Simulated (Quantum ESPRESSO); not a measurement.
Records of electronic-structure calculations.

## HfN (Fm-3m): zone-centre phonons

The structure is cubic, space group Fm-3m (No. 225). The conventional cell has a = 4.447 Å, b = 4.447 Å, c = 4.447 Å, α = 90.00°, β = 90.00°, γ = 90.00°. Nearest to Hf lie 6 N at 2.22 Å. Nearest to N lie 6 Hf at 2.22 Å. Farther neighbours and most contacts between anions are not listed.

```
method                                                                 : DFT LDA, scalar-relativistic, plane waves, PseudoDojo norm-conserving pseudopotentials
program                                                                : Quantum ESPRESSO 7.5
settings of one run                                                    : cutoff 92 Ry, 16×16×16 k-mesh, Marzari-Vanderbilt occupations, smearing width 0.02 Ry, response threshold 1.00e-18, q point (0, 0, 0)
notes                                                                  : The database entry behind the starting cell differs from later determinations by our own check (about 0.3 % short). These are harmonic frequencies at zero temperature: anharmonic shifts and linewidths and thermal expansion are left out. Spin-orbit coupling is left out, which can matter for the heavy elements here. In a metal the frequencies hang on the k mesh and the smearing, most of all near Kohn anomalies. The runs are without spin polarisation, although the cell has an odd electron count or an open d or f shell, so a magnetic state was not tested.
space group after relaxation                                           : Fm-3m
volume per atom                                                        : 11.0 Å³
highest optical zone-centre mode (no LO-TO term)                       : 526.7 cm⁻¹
imaginary optical modes at the zone centre (no q mesh in this session) : none
```

At the LDA level the optical modes of HfN (Fm-3m) at the zone centre lie at 527 cm⁻¹. Over the series in V/V0 the highest listed mode runs from 468.4 to 589.6 cm⁻¹.

Measured cost of this study's runs, whether or not they are used above (LDA, HfN, 2 atoms), on shared hosts:

| program | run | k-mesh | cutoff | hardware | runs | wall time |
| --- | --- | --- | --- | --- | --- | --- |
| Quantum ESPRESSO's pw.x | SCF | 8×8×8 | 92 Ry | 4 MPI ranks of Arm Neoverse V1 | 1 | 5 s |
| Quantum ESPRESSO's pw.x | cell relaxation | 14×14×14 | 110 Ry | 4 MPI ranks of Arm Neoverse V1 | 1 | 1.9 min |
| Quantum ESPRESSO's pw.x | SCF | 16×16×16 | 92 Ry | 4 MPI ranks of Arm Neoverse V1 | 7 | 20 to 30 s each |
| Quantum ESPRESSO's ph.x | phonons by linear response | 16×16×16 | 92 Ry | 4 MPI ranks of Arm Neoverse V1 | 7 | 3.8 to 5 min each |
| Quantum ESPRESSO's dynmat.x | zone-centre modes, IR and Raman | 16×16×16 | 92 Ry | 1 thread of Arm Neoverse V1 | 1 | 0.45 s |

Each time is that of one step. Some steps read the files of earlier runs, which need not all be listed here.

[Host names and launcher messages were left out of these logs when they were recorded.]

[Logs are printed without paths, hosts, clocks, repeated set-up lines and the standing remarks that a program may print on its own settings, such as how far it seeks lower states.]

[Hosts, paths, dates, database ids (printed as entryN), source tags and the programs' standing remarks are cut or masked in the printed files.]
